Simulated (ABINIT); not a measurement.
# SiC (Moissanite): G0W0 on several meshes in ABINIT

How does the mesh move the gap of SiC (Moissanite)?

Program: ABINIT 10.8.3. Level of theory: PBE and many-body steps on it, plane waves. Results are calculated unless marked as measured.

Most raw output is cut from this account.

**1. Set-up**

It takes space group P6_3mc (No. 186, hexagonal). The conventional cell has a = 3.081 Å, b = 3.081 Å, c = 15.125 Å, α = 90.00°, β = 90.00°, γ = 120.00°. Nearest to Si lie 4 C at 1.88 to 1.90 Å. Si has 4 C at 1.89 Å nearest. Nearest to C lie 4 Si at 1.88 to 1.89 Å. Nearest to C lie 4 Si at 1.89 Å. Nearest to C lie 4 Si at 1.89 to 1.90 Å. Farther neighbours are not listed.

The cell and positions come from the Crystallography Open Database and are kept as given unless a step says otherwise.

**2. Empty states on the mesh, 3×3×1 mesh, 697 bands**

This step: ABINIT 10.8.3; DFT, PBE, plane waves, norm-conserving pseudopotentials.

The sums over transitions need many empty states on a uniform mesh; this step solves for them.

Contents of run.abi:

```
acell 3*1.0 Angstrom
rprim 
  3.081000000023 -0.000000000005 0.000000000000
  -1.540500000007 2.668224269083 0.000000000000
  0.000000000000 0.000000000000 15.124800000000
ntypat 2
znucl 14 6
natom 12
typat 1 1 1 1 1 1 2 2 2 2 2 2
xred 
  0.000000000000 0.000000000000 0.000000000000
  0.000000000000 0.000000000000 0.500000000000
  0.333333333333 0.666666666667 0.166400000000
  0.666666666667 0.333333333333 0.666400000000
  0.666666666667 0.333333333333 0.332900000000
  0.333333333333 0.666666666667 0.832900000000
  0.333333333333 0.666666666667 0.041200000000
  0.666666666667 0.333333333333 0.541200000000
  0.666666666667 0.333333333333 0.208000000000
  0.333333333333 0.666666666667 0.708000000000
  0.000000000000 0.000000000000 0.374600000000
  0.000000000000 0.000000000000 0.874600000000
pp_dirpath "pseudos"
pseudos "Si.upf, C.upf"
ecut 37
ngkpt 3 3 1
nshiftk 1
shiftk 0 0 0
kptopt 1
chksymbreak 0
iscf -2
irdden 1
istwfk *1
nband 697
nbdbuf 62
tolwfr 1e-09
nstep 60
prtvol 0
indata_prefix "in"
outdata_prefix "out"
tmpdata_prefix "tmp"
```

On the command line:

```sh
$ OMP_NUM_THREADS=1 mpirun -n 3 abinit run.abi > log
```

Elapsed: 11 min, on 3 MPI ranks of Arm Neoverse V1, shared host; peak memory 0.65 GiB.

Numbers from this step:

* gap: 2.813 eV
* k of the valence top: 0, 0, 0
* k of the conduction bottom: 0.3333, 0, 0
* least direct gap: 3.641 eV
* k points computed: 3
* lowest point of the top converged band, above the valence top: 150.3709 eV

On this mesh the gap is 2.813 eV.

The density comes from a self-consistent run that is not shown.

**3. Screening, 3×3×1 mesh, 145 bands, screening to 127.6 eV**

The RPA dielectric matrix is built and inverted for each q.

This step: RPA screening on PBE, plane waves, norm-conserving pseudopotentials.

Edit run.abi of step 2 so:

```diff
@@ -30,10 +30,11 @@
 chksymbreak 0
-iscf -2
-irdden 1
 istwfk *1
-nband 697
-nbdbuf 62
-tolwfr 1e-09
-nstep 60
-prtvol 0
+occopt 1
+irdwfk 1
+optdriver 3
+nband 145
+ecuteps 4.69
+inclvkb 2
+awtr 1
+symchi 1
 indata_prefix "in"
```

On the command line:

```sh
$ OMP_NUM_THREADS=1 mpirun -n 4 abinit run.abi > log
```

Wall time 40 s (4 MPI ranks); peak memory 1.3 GiB; 2.6 min of CPU time.

This step gave:

```yaml
eps_infinity_with_local_fields_on_this_mesh_along_the_program_s_q_direction: 9.793
the_same_without_local_fields: 10.70
plasma_frequency: 23.07 eV
plane_waves_in_the_screening_matrix: 393
```

Local fields lower ε∞ by 9 %. On a Γ-centred mesh this coarse the value itself is usually too large, while a short band sum pulls it down.

**4. 3×3×1**

The self-energy is evaluated for the states that the input lists, and the levels follow from it, in one-shot runs by the linearised quasiparticle equation.

This step: G0W0 on PBE, plane waves, norm-conserving pseudopotentials.

Edit run.abi of step 3 so:

```diff
@@ -33,8 +33,17 @@
 irdwfk 1
-optdriver 3
+optdriver 4
 nband 145
+gwcalctyp 0
+ecutsigx 37
+symsigma 1
+nkptgw 2
+kptgw 
+  0.0000000000 0.0000000000 0.0000000000
+  0.3333333333 0.0000000000 0.0000000000
+bdgw 
+  23 26
+  23 26
 ecuteps 4.69
-inclvkb 2
-awtr 1
-symchi 1
+irdscr 1
+ppmodel 1
 indata_prefix "in"
```

The job ended after 15 s (4 MPI ranks; peak memory 0.84 GiB; 61 s of CPU time).

Numbers from this step:

```
G0W0 gap on the points computed              : 3.421 eV
starting gap on the mesh                     : 2.813 eV
k of the valence top                         : 0, 0, 0
k of the conduction bottom                   : 0.3333, 0, 0
Z at the valence top                         : 0.793
Z at the conduction bottom                   : 0.815
least direct G0W0 gap on the computed points : 4.373 eV
```

The gap on the mesh goes from 2.81 eV to 3.42 eV, a correction of +0.61 eV.

**5. Empty states on the mesh, 6×6×1 mesh, 159 bands**

This step: DFT, PBE, plane waves, norm-conserving pseudopotentials.

Edit run.abi of step 4 so:

```diff
@@ -25,3 +25,3 @@
 ecut 37
-ngkpt 3 3 1
+ngkpt 6 6 1
 nshiftk 1
@@ -30,20 +30,10 @@
 chksymbreak 0
+iscf -2
+irdden 1
 istwfk *1
-occopt 1
-irdwfk 1
-optdriver 4
-nband 145
-gwcalctyp 0
-ecutsigx 37
-symsigma 1
-nkptgw 2
-kptgw 
-  0.0000000000 0.0000000000 0.0000000000
-  0.3333333333 0.0000000000 0.0000000000
-bdgw 
-  23 26
-  23 26
-ecuteps 4.69
-irdscr 1
-ppmodel 1
+nband 159
+nbdbuf 14
+tolwfr 1e-09
+nstep 60
+prtvol 0
 indata_prefix "in"
```

It took 98 s on 4 MPI ranks; peak memory 0.53 GiB; 6.5 min of CPU time.

This step gave:

```
gap                                                           : 2.017 eV
k of the valence top                                          : 0, 0, 0
k of the conduction bottom                                    : 0.5, 0, 0
least direct gap                                              : 3.123 eV
k points computed                                             : 7
lowest point of the top converged band, above the valence top : 43.99 eV
```

On this mesh the gap is 2.017 eV.

**6. Screening, 6×6×1 mesh, 145 bands, screening to 127.6 eV**

This step: RPA screening on PBE, plane waves, norm-conserving pseudopotentials.

Edit run.abi of step 5 so:

```diff
@@ -30,10 +30,11 @@
 chksymbreak 0
-iscf -2
-irdden 1
 istwfk *1
-nband 159
-nbdbuf 14
-tolwfr 1e-09
-nstep 60
-prtvol 0
+occopt 1
+irdwfk 1
+optdriver 3
+nband 145
+ecuteps 4.69
+inclvkb 2
+awtr 1
+symchi 1
 indata_prefix "in"
```

Elapsed: 2.5 min, on 4 MPI ranks; peak memory 2 GiB.

This step gave:

- ε∞ with local fields, on this mesh, along the program's q direction: 6.971
- the same without local fields: 7.620
- plasma frequency: 23.07 eV
- plane waves in the screening matrix: 393

**7. 6×6×1**

This step: G0W0 on PBE, plane waves, norm-conserving pseudopotentials.

Edit run.abi of step 6 so:

```diff
@@ -33,8 +33,17 @@
 irdwfk 1
-optdriver 3
+optdriver 4
 nband 145
+gwcalctyp 0
+ecutsigx 37
+symsigma 1
+nkptgw 2
+kptgw 
+  0.0000000000 0.0000000000 0.0000000000
+  0.5000000000 0.0000000000 0.0000000000
+bdgw 
+  23 26
+  23 26
 ecuteps 4.69
-inclvkb 2
-awtr 1
-symchi 1
+irdscr 1
+ppmodel 1
 indata_prefix "in"
```

It took 28 s on 4 MPI ranks; peak memory 1.5 GiB; 1.9 min of CPU time.

Numbers from this step:

| Property | Result |
| --- | --- |
| G0W0 gap on the points computed | 2.600 eV |
| starting gap on the mesh | 2.017 eV |
| k of the valence top | 0, 0, 0 |
| k of the conduction bottom | 0.5, 0, 0 |
| Z at the valence top | 0.797 |
| Z at the conduction bottom | 0.82 |
| least direct G0W0 gap on the computed points | 3.878 eV |

Against G0W0 in ABINIT (3×3×1 mesh, 145 bands, screening to 127.6 eV, Godby-Needs plasmon pole), the gap moves by −0.821 eV.

**8. Empty states on the mesh, 6×6×2 mesh, 159 bands**

This step: DFT, PBE, plane waves, norm-conserving pseudopotentials.

Edit run.abi of step 7 so:

```diff
@@ -25,3 +25,3 @@
 ecut 37
-ngkpt 6 6 1
+ngkpt 6 6 2
 nshiftk 1
@@ -30,20 +30,10 @@
 chksymbreak 0
+iscf -2
+irdden 1
 istwfk *1
-occopt 1
-irdwfk 1
-optdriver 4
-nband 145
-gwcalctyp 0
-ecutsigx 37
-symsigma 1
-nkptgw 2
-kptgw 
-  0.0000000000 0.0000000000 0.0000000000
-  0.5000000000 0.0000000000 0.0000000000
-bdgw 
-  23 26
-  23 26
-ecuteps 4.69
-irdscr 1
-ppmodel 1
+nband 159
+nbdbuf 14
+tolwfr 1e-09
+nstep 60
+prtvol 0
 indata_prefix "in"
```

The job ended after 3.2 min (4 MPI ranks; peak memory 0.68 GiB).

This step gave:

```yaml
gap: 2.017 eV
k_of_the_valence_top: 0, 0, 0
k_of_the_conduction_bottom: 0.5, 0, 0
least_direct_gap: 3.123 eV
k_points_computed: 14
lowest_point_of_the_top_converged_band_above_the_valence_top: 43.99 eV
```

On this mesh the gap is 2.017 eV.

**9. Screening, 6×6×2 mesh, 145 bands, screening to 127.6 eV**

This step: RPA screening on PBE, plane waves, norm-conserving pseudopotentials.

Edit run.abi of step 8 so:

```diff
@@ -30,10 +30,11 @@
 chksymbreak 0
-iscf -2
-irdden 1
 istwfk *1
-nband 159
-nbdbuf 14
-tolwfr 1e-09
-nstep 60
-prtvol 0
+occopt 1
+irdwfk 1
+optdriver 3
+nband 145
+ecuteps 4.69
+inclvkb 2
+awtr 1
+symchi 1
 indata_prefix "in"
```

Run time: 7.8 min. Hardware: 4 MPI ranks; peak memory 3.2 GiB; 31 min of CPU time.

Numbers from this step:

| Quantity | Value |
| --- | --- |
| ε∞ with local fields, on this mesh, along the program's q direction | 6.974 |
| the same without local fields | 7.623 |
| plasma frequency | 23.07 eV |
| plane waves in the screening matrix | 393 |

**10. 6×6×2**

This step: G0W0 on PBE, plane waves, norm-conserving pseudopotentials.

Edit run.abi of step 9 so:

```diff
@@ -33,8 +33,21 @@
 irdwfk 1
-optdriver 3
+optdriver 4
 nband 145
+gwcalctyp 0
+ecutsigx 37
+symsigma 1
+nkptgw 4
+kptgw 
+  0.0000000000 0.0000000000 0.0000000000
+  0.5000000000 0.0000000000 0.0000000000
+  0.0000000000 0.0000000000 0.5000000000
+  0.5000000000 0.0000000000 0.5000000000
+bdgw 
+  23 26
+  23 26
+  21 26
+  23 26
 ecuteps 4.69
-inclvkb 2
-awtr 1
-symchi 1
+irdscr 1
+ppmodel 1
 indata_prefix "in"
```

It took 1.7 min on 4 MPI ranks; peak memory 2.6 GiB; 6.9 min of CPU time.

This step gave:

* G0W0 gap on the mesh: 2.573 eV
* starting gap on the mesh: 2.017 eV
* k of the valence top: 0, 0, 0
* k of the conduction bottom: 0.5, 0, 0
* least direct G0W0 gap on the computed points: 3.852 eV

Against G0W0 in ABINIT (3×3×1 mesh, 145 bands, screening to 127.6 eV, Godby-Needs plasmon pole), the gap moves by −0.848 eV.

**11. Side by side**

Times are wall times on 4 MPI ranks of Arm Neoverse V1, shared host, good to a factor of about two. A run's time includes the screening step that it read.

```
  run   mesh  bands  screening cutoff (eV)  DFT gap (eV)  gap on the mesh (eV)  direct (eV)  ε∞ used     time
3×3×1  3×3×1    145                  127.6         2.813                 3.421        4.373     9.79     55 s
6×6×1  6×6×1    145                  127.6         2.017                 2.600        3.878     6.97    3 min
6×6×2  6×6×2    145                  127.6         2.017                 2.573        3.852     6.97  9.6 min
```

**12. Summary of results**

```
3×3×1        : 3.421 eV
6×6×1        : 2.600 eV
6×6×2        : 2.573 eV
known limits : not at the basis limit; coarse k mesh
```

In words: 6×6×1: −0.821 eV against 3×3×1, −0.796 eV of it in the start. 6×6×2: −0.848 eV against 3×3×1, −0.796 eV of it in the start. Bands and cutoff are finite, so the gap is not at the basis limit. The miss can reach some tenths of an eV and take either sign; the mesh is an error of its own. A denser mesh or path gives a starting gap of 2.01 eV: the GW mesh misses a band edge, so its gaps are not the fundamental one. The 3×3×1 mesh is coarse for this cell, which bears on the long-range parts of exchange and screening.

[Paths, hosts, dates, memory and timing lines, banners, echoed tables and standing remarks are left out of the program output.]

[Logs are printed without paths, hosts, clocks, repeated set-up lines and the standing remarks that a program may print on its own settings, such as how far it seeks lower states.]

[Runs of the session that timed out or met a known fault of the program may be left out.]

[Hosts, paths, dates, database ids (printed as entryN), source tags and the programs' standing remarks are cut or masked in the printed files.]

[G0W0 gaps are taken among the corrected bands and points alone; a level outside them can change the order at an edge.]

[Where the unnamed code stands beside ABINIT at settings called matched, ABINIT's density can come from a denser mesh and the files from another edition; pairs whose starting gaps differed by over 0.03 eV were left out, so agreement reads better than it is.]
